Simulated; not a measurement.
# Self-trapping of an added hole in CsBr (Pm-3m), part 2 of 2

Aim: find out whether an added hole stays on a pair of Br atoms pulled together in CsBr (Pm-3m) by distorting the lattice there, how its energy compares with the band edge, and how the answer depends on the level of theory. The model is a cell of 54 host atoms.

Plane-wave PAW DFT, PBE0 form with 0.336 exact exchange; relaxation of all atoms of a supercell at fixed charge in a uniform background; PAW set soft_1.

So far. Step 3 (The states that it is compared with): The hole binds Br28 and Br10 into a pair, 4.39 Å apart without it and 2.86 Å with it. Step 4 (States in the gap, PBE0 (α = 0.336)): Under PBE0 form with 0.336 exact exchange at the zone centre alone, the highest filled state is spin down, spread over 19 of 54 atoms, and the lowest empty one, 3.00 eV above it, is spin down, spread over 2 of 54 atoms.

In doubt: a hybrid run on one k-point (step 4), which bears on gaps, levels and energies.

## Step 4: States in the gap, PBE0 (α = 0.336) (continued)

Valence density in the ac plane at fractional y = 0.500, through the centre, with atoms of Br within 0.45 Å of it. It is the smooth field of the valence electrons, not physical close to the nuclei.

Ten even steps from '0' (0.0 e/Å³) to '9' (1.1 e/Å³), each cell a mean:
```
0000000000000000000000000000000000000
0000112110000000012110000000012211000
0002578741000001368852100001368873100
0014962883100003793595100002694297200
0014974883100002794695100001597696200
0001467631000001357742000000246652100
0000011100000000011110000000001110000
0000000000000000000000000000000000000
0000000000000000000000000000000000000
0000001222100012221000000000012211000
0000014898521248985200000001368873100
0000038615842386159410000002693297200
0000037868832378688310000001597696200
0000013575310135663100000000246642100
0000000111000001110000000000001100000
0000000000000000000000000000000000000
0000000000000000000000000000000000000
0000123210000000123211000000112221000
0002689852000001489973100001378874100
0014950793100003881396200002693197200
0013887973000002697894100001597696200
0001355421000001245531000000246642000
0000001000000000001100000000001100000
0000000000000000000000000000000000000
```
Columns run along a (13.2 Å), rows up along c (13.2 Å). Atoms in or near the plane, at fractional coordinates: Br at (0.16, 0.17), Br at (0.22, 0.50), Br at (0.17, 0.83), Br at (0.50, 0.17), Br at (0.44, 0.50), Br at (0.50, 0.83), Br at (0.83, 0.17), Br at (0.83, 0.50), Br at (0.83, 0.83).

Uncorrected and at zero smearing, the relaxed cell lies 0.97 eV below the carrier in the undistorted cell.

This is not yet the binding energy: the image correction is missing, and with exact exchange at one k-point the spread carrier of the reference is itself shifted by a finite-cell term.

## Step 5: Placing the level against the band edges

A charged cell interacts with its images and has another zero of potential than the host, so place-levels corrects and aligns it with a run of the defect-free crystal.

File levels.hyb.yaml:

```yaml
host:
  run: host.hyb.run
states: [qp1_M1_trap.hyb.run, q0_ideal.hyb.run, q0_M2_trap.hyb.run]
geometry_from:
  qp1_M1_trap.hyb.run: qp1_M1_trap.hrelax.run
  q0_ideal.hyb.run: q0_ideal.hrelax.run
  q0_M2_trap.hyb.run: q0_M2_trap.hrelax.run
chemical_potentials: {}
```

On the command line:

```bash
$ dft place-levels levels.hyb.yaml -- --threads 4 --pin off --max-ram 17899MiB
```

It took 0.21 s on 4 threads of Arm Neoverse V1, shared host.

Counted from the neutral cell, this state lies 0.95 eV below a free hole at the valence top.

## Step 6: Koopmans check

With the atoms held, the hole is filled again. If the energy is linear in the filling of the trapped state, its one-particle level equals the difference of the two total energies; the miss tells whether the cure for self-interaction is too weak or too strong.

File vertical.hyb.yaml:

```yaml
host:
  run: host.hyb.run
states: [qp1_M1_trap.hyb.run, q0_ideal.hyb.run, q0_M2_trap.hyb.run]
geometry_from:
  qp1_M1_trap.hyb.run: qp1_M1_trap.hrelax.run
  q0_ideal.hyb.run: q0_ideal.hrelax.run
  q0_M2_trap.hyb.run: q0_M2_trap.hrelax.run
  qp1_M1_trap.hyb.at_q0.run: qp1_M1_trap.hrelax.run
chemical_potentials: {}
epsilon: 2.98
static_epsilon: 12.13
vertical:
  - { from: qp1_M1_trap.hyb.run, to: qp1_M1_trap.hyb.at_q0.run, alignment: { sites: { defect_position: [0.333333, 0.5, 0.5] } } }
```

On the command line:

```bash
$ dft place-levels vertical.hyb.yaml -- --threads 4 --pin off --max-ram 17899MiB
```

Run time: 0.33 s. Hardware: 4 threads.

For the trial state:

| vertical level from total energies (eV) | its correction (eV) | one-particle level at charge +1 (eV) | at charge 0 (eV) |
| --- | --- | --- | --- |
| 3.02 | 0.26 | 2.76 | 3.26 |

All above the valence top and corrected for the images. The level at charge +1 misses the vertical level by 0.26 eV, less than the image corrections that enter it (-0.28 eV on the one-particle level, 0.26 eV on the vertical one), so the test is rough.

## Step 7: Relaxing again with PBE

As a control, the same structure relaxes without exact exchange or U. The start is the structure of PBE0 (α = 0.336).

File qp1_M1_trap.semirelax/input.yaml:

```yaml
crystal:
  checkpoint: "../qp1_M1_trap.hrelax.run"
  host: checkpoint
total_charge: 1
basis:
  ecutwfc: 420
  xc_grid: 2
hamiltonian:
  xc: pbe
  pseudopotentials: { kind: paw, paw: { folder: soft_1 } }
kpoints:
  mp_grid: { grid: [1, 1, 1] }
magnetization:
  spin_polarized: true
  initial_magnetization: 1
  spin_locking: { lock_magnetization: hard }
scf:
  occupations: { method: fermi_dirac, width: 0.01 }
  max_iter: 100
output:
  forces: true
  charged_corrections:
    epsilon: 2.98
    static_epsilon: 12.13
    defect_position: [0.333333, 0.5, 0.5]
relax:
  f_tol: 0.02
  max_steps: 60
  escape_saddle: false
checkpoint:
  read: "../qp1_M1_trap.hrelax.run"
  write: "../qp1_M1_trap.semirelax.run"
  compress: false
  write_wavefunctions: true
  write_every: 100000
```

On the command line:

```bash
$ dft run input.yaml --threads 4 --pin off --max-ram 17899MiB --backend cpu --events-out ev --progress --plain --runs-dir out
```

It took 1.7 min on 4 threads; peak memory 3.6 GiB; 6.8 min of CPU time.

The relaxation took 4 steps and gained 0.02 eV.

From the single point at the end of this step. Largest moments: 0.38 μB on Br28, 0.38 μB on Br10 and 0.02 μB on Br46. The sizes of the moments in the atoms' spheres add to about 0.8 μB, shared by 2.3 atoms in effect, 93 % of it within 3.2 Å of the largest: the carrier is localised at or next to the trial site.

Uncorrected, this state lies 0.21 eV above the carrier in the undistorted cell, so it isn't favoured at this level.

The energy against the free carrier goes from -0.95 eV (PBE0 (α = 0.336)) to 0.38 eV, and the gap from 6.78 to 4.26 eV.

## Step 8: All levels of theory side by side

| level of theory | atoms | gap (eV) | atoms that share the moment | localised | energy against the free hole (eV) | Koopmans miss (eV) | time for the trial state |
| --- | --- | --- | --- | --- | --- | --- | --- |
| PBE0 (α = 0.336) † | relaxed | 6.78 | 2.1 | yes | -0.95 | -0.26 | 42 min |
| PBE | relaxed | 4.26 | 2.3 | yes | 0.38 | - | 2.4 min |

† Here the hybrid relaxation or its single point carries a warning about the state that it reached (a narrow gap in its semilocal warm-up or between frontier levels), so a lower state with the carrier may exist.

## Step 9: Results

```json
{
 "carrier localised (PBE)": "yes",
 "state found, lowest state in doubt (PBE0 (α = 0.336))": "localised"
}
```

**Reading.** With PBE0 (α = 0.336) the hole is localised, shared by Br28 and Br10, and lies 0.95 eV below the free carrier: a stable small polaron at this level. The hybrid relaxation or its single point carries a warning about the state that it reached (a narrow gap in its semilocal warm-up or between frontier levels), so a lower state with the carrier may exist; the numbers describe the state found. The hole binds Br28 and Br10 into a pair, 4.39 Å apart without it and 2.86 Å with it (PBE0 (α = 0.336)). It stays localised at every relaxed level of theory in the table, while the energy, each against its own band edge, runs from -0.95 to 0.38 eV. With PBE the localised state lies above the free carrier, so it is only metastable there. The Koopmans misses (0.26 eV with PBE0 (α = 0.336)) allow no firm verdict on self-interaction, since a miss is smaller than the correction that enters it. A relaxation step took 8.5 min with PBE0 (α = 0.336) and 26 s with PBE. The point with the carrier in the undistorted cell ran without the search for lower states. One trial site was relaxed, so another site or form can lie lower. Keep in mind: sampling at the zone centre alone can move energies of charged and open-shell states by tenths of an eV or more in cells of this size; spin–orbit coupling, which can matter with heavy atoms, is left out.

[Logs are printed without paths, hosts, clocks, repeated set-up lines and the standing remarks that a program may print on its own settings, such as how far it seeks lower states.]

[Hosts, paths, dates, database ids (printed as entryN), source tags and the programs' standing remarks are cut or masked in the printed files.]

[For some hosts the program warned that the k-mesh of the response run may be too coarse for force constants and the static dielectric constant; such warnings are not shown here.]
